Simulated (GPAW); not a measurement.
## Cost against accuracy in the optics of AlP

How far do the settings move the optical read-outs of AlP? The cell comes from an older database entry, whose edges can differ from later determinations, mostly by under a per cent.

Calculated with GPAW 26.7.0; DFT, PBE, plane-wave PAW (GPAW data sets), scalar-relativistic, RPA, optical limit.

Report form: the programs' logs are mostly left out.

The database entry behind the starting cell differs from later determinations by our own check (0.1 to 0.3 % short, probably kX units), so it need not match the best structure at ambient conditions.

## Step 1: Starting point

Symmetry: F-43m, No. 216, cubic system. Conventional cell: a = 5.451 Å, b = 5.451 Å, c = 5.451 Å, α = 90.00°, β = 90.00°, γ = 90.00°. Nearest to P lie 4 Al at 2.36 Å. Nearest to Al lie 4 P at 2.36 Å. Farther neighbours are not listed.

## Step 2: Ground state

First the ground state: is it a metal or has it a gap?

This step: DFT, PBE, plane-wave PAW (GPAW data sets), scalar-relativistic, ground state (GPAW 26.7.0).

Input file gs.py:

```python
from ase import Atoms
from ase.dft.bandgap import bandgap
from gpaw import GPAW, PW, FermiDirac

atoms = Atoms(['P', 'Al'],
              cell=[[0.000000000000, 2.725500000000, 2.725500000000],
                    [2.725500000000, 0.000000000000, 2.725500000000],
                    [2.725500000000, 2.725500000000, 0.000000000000]],
              scaled_positions=[[0.750000000000, 0.750000000000, 0.750000000000],
                                [0.000000000000, 0.000000000000, 0.000000000000]],
              pbc=[True, True, True])
atoms.calc = GPAW(mode=PW(500), xc='PBE', kpts={'size': (7, 7, 7), 'gamma': True},
                  occupations=FermiDirac(0.05), maxiter=150, txt='gs.txt')
print('energy (eV)', atoms.get_potential_energy())
print('Fermi level (eV)', atoms.calc.get_fermi_level())
print('valence electrons', atoms.calc.get_number_of_electrons())
print('gap (eV)', bandgap(atoms.calc, output=None)[0])
print('direct gap (eV)', bandgap(atoms.calc, direct=True, output=None)[0])
atoms.calc.write('gs.gpw')
```

Launch:

```console
$ OMP_NUM_THREADS=1 python gs.py
```

It took 4.2 s on 1 thread of Intel Xeon Platinum 8488C (Sapphire Rapids), shared host; peak memory 0.13 GiB.

This step gave:

* energy: -10.32 eV
* Fermi energy: 5.133 eV
* gap on the k-mesh: 1.696 eV
* direct gap on the mesh: 3.343 eV
* electrons: 8

There is a gap, 1.70 eV on this mesh (points off the mesh can give less), so no carriers' term is needed.

## Step 3: Bands for the response

The response needs many more empty bands than the density does.

This step: DFT, PBE, plane-wave PAW (GPAW data sets), scalar-relativistic, bands at fixed density (GPAW 26.7.0).

Input file nscf.py:

```python
from ase.dft.bandgap import bandgap
from gpaw import GPAW, FermiDirac

calc = GPAW('gs.gpw').fixed_density(kpts={'size': (11, 11, 11), 'gamma': True}, nbands=31, convergence={'bands': 25},
                                    occupations=FermiDirac(0.001), txt='nscf.txt')
print('gap (eV)', bandgap(calc, output=None)[0])
print('direct gap (eV)', bandgap(calc, direct=True, output=None)[0])
print('top band over the Fermi level (eV)', min(calc.get_eigenvalues(kpt=k)[24] for k in range(len(calc.get_ibz_k_points()))) - calc.get_fermi_level())
calc.write('full.gpw', mode='all')
```

Launch:

```console
$ OMP_NUM_THREADS=1 python nscf.py
```

Wall time 15 s (1 thread); peak memory 0.18 GiB.

Numbers from this step:

- gap on the k-mesh: 1.620 eV

## Step 4: Dielectric function, RPA

Local fields let the induced charge screen the field inside the cell, which as a rule lowers ε, most along directions where the density is uneven.

This step: DFT, PBE, plane-wave PAW (GPAW data sets), scalar-relativistic, RPA, optical limit (GPAW 26.7.0).

Input file df.py:

```python
from gpaw.response.df import DielectricFunction

df = DielectricFunction('full.gpw', frequencies={'type': 'nonlinear', 'domega0': 0.03, 'omega2': 8},
                        ecut=50,
                        eta=0.15,
                        nbands=25,
                        txt='df.txt')
for direction in ['x']:
    df.get_dielectric_function(xc='RPA', direction=direction, filename=f'df_{direction}.csv')
```

Launch:

```console
$ OMP_NUM_THREADS=1 python df.py
```

Run time: 3.4 s. Hardware: 1 thread; peak memory 0.21 GiB.

Read-outs, printed or worked out from the files:

```
electronic dielectric constant ε∞, mean over x, y and z (by symmetry where fewer were run) : 7.623
main peak of Im epsilon, first axis                                                        : 4.516 eV
```

Values under the direct gap are tails of Lorentzian lines. Table of Im ε, E ∥ x by photon energy; read off at these points:

photon energy (eV), Im ε, E ∥ x and a bar:
```
     0.00        0.0 
     0.50        0.0 
     1.00        0.1 
     1.50        0.2 
     2.00        0.3 
     2.50        0.4 #
     3.00        0.9 #
     3.50        3.8 #####
     4.00       11.8 #################
     4.50       20.8 ##############################
     5.00       15.8 #######################
     5.50       12.1 ##################
     5.66       14.1 ####################
     6.00        7.9 ###########
     6.50        6.8 ##########
     7.00        4.5 #######
     7.50        4.5 #######
     8.00        4.0 ######
     8.50        2.6 ####
     9.00        2.3 ###
     9.50        2.1 ###
    10.00        1.6 ##
    10.50        1.6 ##
    11.00        1.1 ##
    11.50        0.9 #
    12.00        0.9 #
    12.50        0.7 #
    13.00        0.5 #
    13.50        0.4 #
```

The most distinct maxima of the Im ε, E ∥ x lie at 4.52 and 5.66 eV, the highest at 4.52 eV. 

## Step 5: Scissors of 0.4 eV

The gap is opened by hand; the transitions move up and the static response falls.

df.py: that of step 4 with these lines changed.

```diff
@@ -6,2 +6,3 @@
                         nbands=25,
+                        eshift=0.4,
                         txt='df.txt')
```

Launch:

```console
$ OMP_NUM_THREADS=1 python df.py
```

It took 3.4 s on 1 thread; peak memory 0.21 GiB.

This step gave:

- electronic dielectric constant ε∞, mean over x, y and z (by symmetry where fewer were run): 7.162
- main peak of Im epsilon, first axis: 4.917 eV

The runs together. Table of Im ε by photon energy; read off at these points:

```
photon energy (eV)  base run  scissors of 0.4 eV
              0.00         0                   0
              0.50    0.0415              0.0323
              1.00    0.0894              0.0688
              1.50     0.153               0.115
              2.00     0.252               0.181
              2.50     0.437               0.289
              3.00     0.921               0.504
              3.50      3.77                1.14
              4.00      11.8                5.60
              4.50      20.8                15.1
              4.93      16.8                20.9
              5.00      15.8                19.7
              5.50      12.1                14.4
              5.66      14.1                13.0
              6.00      7.88                13.7
              6.50      6.81                7.09
              7.00      4.54                5.91
              7.50      4.55                4.55
              8.00      4.05                4.22
              8.50      2.55                3.54
              9.00      2.25                2.41
              9.50      2.08                2.29
             10.00      1.65                1.66
             10.50      1.58                1.76
             11.00      1.08                1.41
             11.50     0.858                1.07
             12.00     0.886               0.834
             12.50     0.683               0.804
             13.00     0.500               0.695
             13.50     0.439               0.505
```

ε∞ goes from 7.62 to 7.16 and the main peak goes from 4.52 to 4.92 eV, at about the same cost with the bands' step included (this step alone took 3.4 s, against 3.4 s).

## Step 6: Scissors of 0.8 eV

df.py: that of step 5 with these lines changed.

```diff
@@ -6,3 +6,3 @@
                         nbands=25,
-                        eshift=0.4,
+                        eshift=0.8,
                         txt='df.txt')
```

Launch:

```console
$ OMP_NUM_THREADS=1 python df.py
```

Elapsed: 3.3 s, on 1 thread; peak memory 0.22 GiB.

Read-outs, printed or worked out from the files:

| Quantity | Value |
| --- | --- |
| electronic dielectric constant ε∞, mean over x, y and z (by symmetry where fewer were run) | 6.763 |
| main peak of Im epsilon, first axis | 5.316 eV |

The runs together. Im ε against photon energy; read off at these points:

```csv
photon energy (eV),base run,scissors of 0.8 eV
0.00,0,0
0.50,0.0415,0.0257
1.00,0.0894,0.0542
1.50,0.153,0.0890
2.00,0.252,0.136
2.50,0.437,0.206
3.00,0.921,0.327
3.50,3.77,0.581
4.00,11.8,1.48
4.50,20.8,7.35
5.00,15.8,17.5
5.32,12.3,20.9
5.50,12.1,17.4
5.66,14.1,17.1
6.00,7.88,13.6
6.50,6.81,13.9
7.00,4.54,6.78
7.50,4.55,5.01
8.00,4.05,4.46
8.50,2.55,4.12
9.00,2.25,3.03
9.50,2.08,2.20
10.00,1.65,2.40
10.50,1.58,1.46
11.00,1.08,1.89
11.50,0.858,1.25
12.00,0.886,1.11
12.50,0.683,0.855
13.00,0.500,0.734
13.50,0.439,0.663
```

ε∞ goes from 7.62 to 6.76 and the main peak goes from 4.52 to 5.32 eV, at about the same cost with the bands' step included (this step alone took 3.3 s, against 3.4 s).

## Step 7: Scissors of 1.2 eV

df.py: that of step 6 with these lines changed.

```diff
@@ -6,3 +6,3 @@
                         nbands=25,
-                        eshift=0.8,
+                        eshift=1.2,
                         txt='df.txt')
```

Launch:

```console
$ OMP_NUM_THREADS=1 python df.py
```

Run time: 3.5 s. Hardware: 1 thread; peak memory 0.22 GiB.

Read-outs, printed or worked out from the files:

- electronic dielectric constant ε∞, mean over x, y and z (by symmetry where fewer were run): 6.417
- main peak of Im epsilon, first axis: 5.716 eV

The runs together. Im ε against photon energy; read off at these points:

| photon energy (eV) | base run | scissors of 1.2 eV |
| --- | --- | --- |
| 0.00 | 0 | 0 |
| 0.50 | 0.0415 | 0.0209 |
| 1.00 | 0.0894 | 0.0436 |
| 1.50 | 0.153 | 0.0706 |
| 2.00 | 0.252 | 0.105 |
| 2.50 | 0.437 | 0.155 |
| 3.00 | 0.921 | 0.231 |
| 3.50 | 3.77 | 0.368 |
| 4.00 | 11.8 | 0.675 |
| 4.50 | 20.8 | 1.97 |
| 5.00 | 15.8 | 8.69 |
| 5.50 | 12.1 | 18.6 |
| 5.66 | 14.1 | 20.4 |
| 5.71 | 13.7 | 20.9 |
| 6.00 | 7.88 | 16.8 |
| 6.50 | 6.81 | 12.6 |
| 7.00 | 4.54 | 11.8 |
| 7.50 | 4.55 | 6.83 |
| 8.00 | 4.05 | 4.73 |
| 8.50 | 2.55 | 4.63 |
| 9.00 | 2.25 | 4.16 |
| 9.50 | 2.08 | 2.81 |
| 10.00 | 1.65 | 2.09 |
| 10.50 | 1.58 | 2.52 |
| 11.00 | 1.08 | 1.47 |
| 11.50 | 0.858 | 1.96 |
| 12.00 | 0.886 | 1.15 |
| 12.50 | 0.683 | 1.11 |
| 13.00 | 0.500 | 0.890 |
| 13.50 | 0.439 | 0.735 |

ε∞ goes from 7.62 to 6.42 and the main peak goes from 4.52 to 5.72 eV, at about the same cost with the bands' step included (this step alone took 3.5 s, against 3.4 s).

## Step 8: Scissors of 1.6 eV

A scissors shift moves all empty bands up rigidly, as a cheap stand-in for the quasiparticle correction.

df.py: that of step 7 with these lines changed.

```diff
@@ -6,3 +6,3 @@
                         nbands=25,
-                        eshift=1.2,
+                        eshift=1.6,
                         txt='df.txt')
```

Launch:

```console
$ OMP_NUM_THREADS=1 python df.py
```

Elapsed: 3.5 s, on 1 thread; peak memory 0.21 GiB.

Numbers from this step:

```
electronic dielectric constant ε∞, mean over x, y and z (by symmetry where fewer were run) : 6.111
main peak of Im epsilon, first axis                                                        : 6.115 eV
```

The runs together. Im ε against photon energy; read off at these points:

| photon energy (eV) | base run | scissors of 1.6 eV |
| --- | --- | --- |
| 0.00 | 0 | 0 |
| 0.50 | 0.0415 | 0.0172 |
| 1.00 | 0.0894 | 0.0357 |
| 1.50 | 0.153 | 0.0572 |
| 2.00 | 0.252 | 0.0839 |
| 2.50 | 0.437 | 0.120 |
| 3.00 | 0.921 | 0.172 |
| 3.50 | 3.77 | 0.256 |
| 4.00 | 11.8 | 0.413 |
| 4.50 | 20.8 | 0.792 |
| 5.00 | 15.8 | 2.66 |
| 5.50 | 12.1 | 9.89 |
| 5.66 | 14.1 | 13.7 |
| 6.00 | 7.88 | 19.7 |
| 6.12 | 6.94 | 20.9 |
| 6.50 | 6.81 | 17.1 |
| 7.00 | 4.54 | 11.7 |
| 7.50 | 4.55 | 9.44 |
| 8.00 | 4.05 | 7.07 |
| 8.50 | 2.55 | 4.70 |
| 9.00 | 2.25 | 4.85 |
| 9.50 | 2.08 | 4.27 |
| 10.00 | 1.65 | 2.75 |
| 10.50 | 1.58 | 2.20 |
| 11.00 | 1.08 | 2.48 |
| 11.50 | 0.858 | 1.59 |
| 12.00 | 0.886 | 1.83 |
| 12.50 | 0.683 | 1.14 |
| 13.00 | 0.500 | 1.01 |
| 13.50 | 0.439 | 0.934 |

ε∞ goes from 7.62 to 6.11 and the main peak goes from 4.52 to 6.12 eV, at about the same cost with the bands' step included (this step alone took 3.5 s, against 3.4 s).

## Step 9: Scissors of 2 eV

df.py: that of step 8 with these lines changed.

```diff
@@ -6,3 +6,3 @@
                         nbands=25,
-                        eshift=1.6,
+                        eshift=2.0,
                         txt='df.txt')
```

Launch:

```console
$ OMP_NUM_THREADS=1 python df.py
```

It took 3.3 s on 1 thread; peak memory 0.22 GiB.

Numbers from this step:

| Item | Value |
| --- | --- |
| electronic dielectric constant ε∞, mean over x, y and z (by symmetry where fewer were run) | 5.840 |
| main peak of Im epsilon, first axis | 6.517 eV |

The runs together. Table of Im ε by photon energy; read off at these points:

```
photon energy (eV)  base run  scissors of 2 eV
              0.00         0                 0
              0.50    0.0415            0.0143
              1.00    0.0894            0.0296
              1.50     0.153            0.0470
              2.00     0.252            0.0682
              2.50     0.437            0.0955
              3.00     0.921             0.133
              3.50      3.77             0.190
              4.00      11.8             0.283
              4.50      20.8             0.465
              5.00      15.8             0.948
              5.50      12.1              3.82
              5.66      14.1              6.74
              6.00      7.88              11.9
              6.50      6.81              20.8
              7.00      4.54              16.0
              7.50      4.55              12.2
              8.00      4.05              8.02
              8.50      2.55              6.90
              9.00      2.25              4.65
              9.50      2.08              4.64
             10.00      1.65              4.15
             10.50      1.58              2.64
             11.00      1.08              2.32
             11.50     0.858              2.16
             12.00     0.886              1.70
             12.50     0.683              1.65
             13.00     0.500              1.13
             13.50     0.439             0.901
```

ε∞ goes from 7.62 to 5.84 and the main peak goes from 4.52 to 6.52 eV, at about the same cost with the bands' step included (this step alone took 3.3 s, against 3.4 s).

## Step 10: Cost and result

Times include the step that made the bands; memory is that of the last step alone.

Times are for 1 thread of Intel Xeon Platinum 8488C (Sapphire Rapids), shared host. Results by setting:

```csv
no.,run,"electronic dielectric constant ε∞, mean over x, y and z (by symmetry where fewer were run)","main peak of Im epsilon, first axis (eV)",time,memory (GiB)
1,"dielectric function, RPA",7.623,4.516,19 s,0.21
2,scissors of 0.4 eV,7.162,4.917,19 s,0.21
3,scissors of 0.8 eV,6.763,5.316,19 s,0.22
4,scissors of 1.2 eV,6.417,5.716,19 s,0.22
5,scissors of 1.6 eV,6.111,6.115,19 s,0.21
6,scissors of 2 eV,5.840,6.517,19 s,0.22
```

## Step 11: Summary of results

```yaml
electronic_dielectric_constant_eps_infinity_mean_over_x_y_and_z_by_symmetry_where_fewer_were_run_rpa: 7.62
main_peak_of_im_epsilon_first_axis: 4.52 eV
```

In words: ε∞ moves most in “scissors of 2 eV” (-23 %), “scissors of 1.6 eV” (-20 %) and “scissors of 1.2 eV” (-16 %). On the mesh the gap is 1.62 eV and the least direct gap 3.34 eV, so on this mesh the band edges lie at different points. Across the runs of step 10 the electronic dielectric constant ε∞, mean over x, y and z (by symmetry where fewer were run) runs from 5.84 (scissors of 2 eV) to 7.62 (dielectric function, RPA). Excitons and phonon-assisted transitions are missing; PBE gaps are as a rule too small, which pulls the onset down and ε∞ up. The sum runs over mesh points, so small or evenly spaced maxima can still be ripples of the mesh.

[Machine, clock and banner lines and Python warnings are left out of the logs.]

[Logs are printed without paths, hosts, clocks, repeated set-up lines and the standing remarks that a program may print on its own settings, such as how far it seeks lower states.]

[Hosts, paths, dates, database ids (printed as entryN), source tags and the programs' standing remarks are cut or masked in the printed files.]
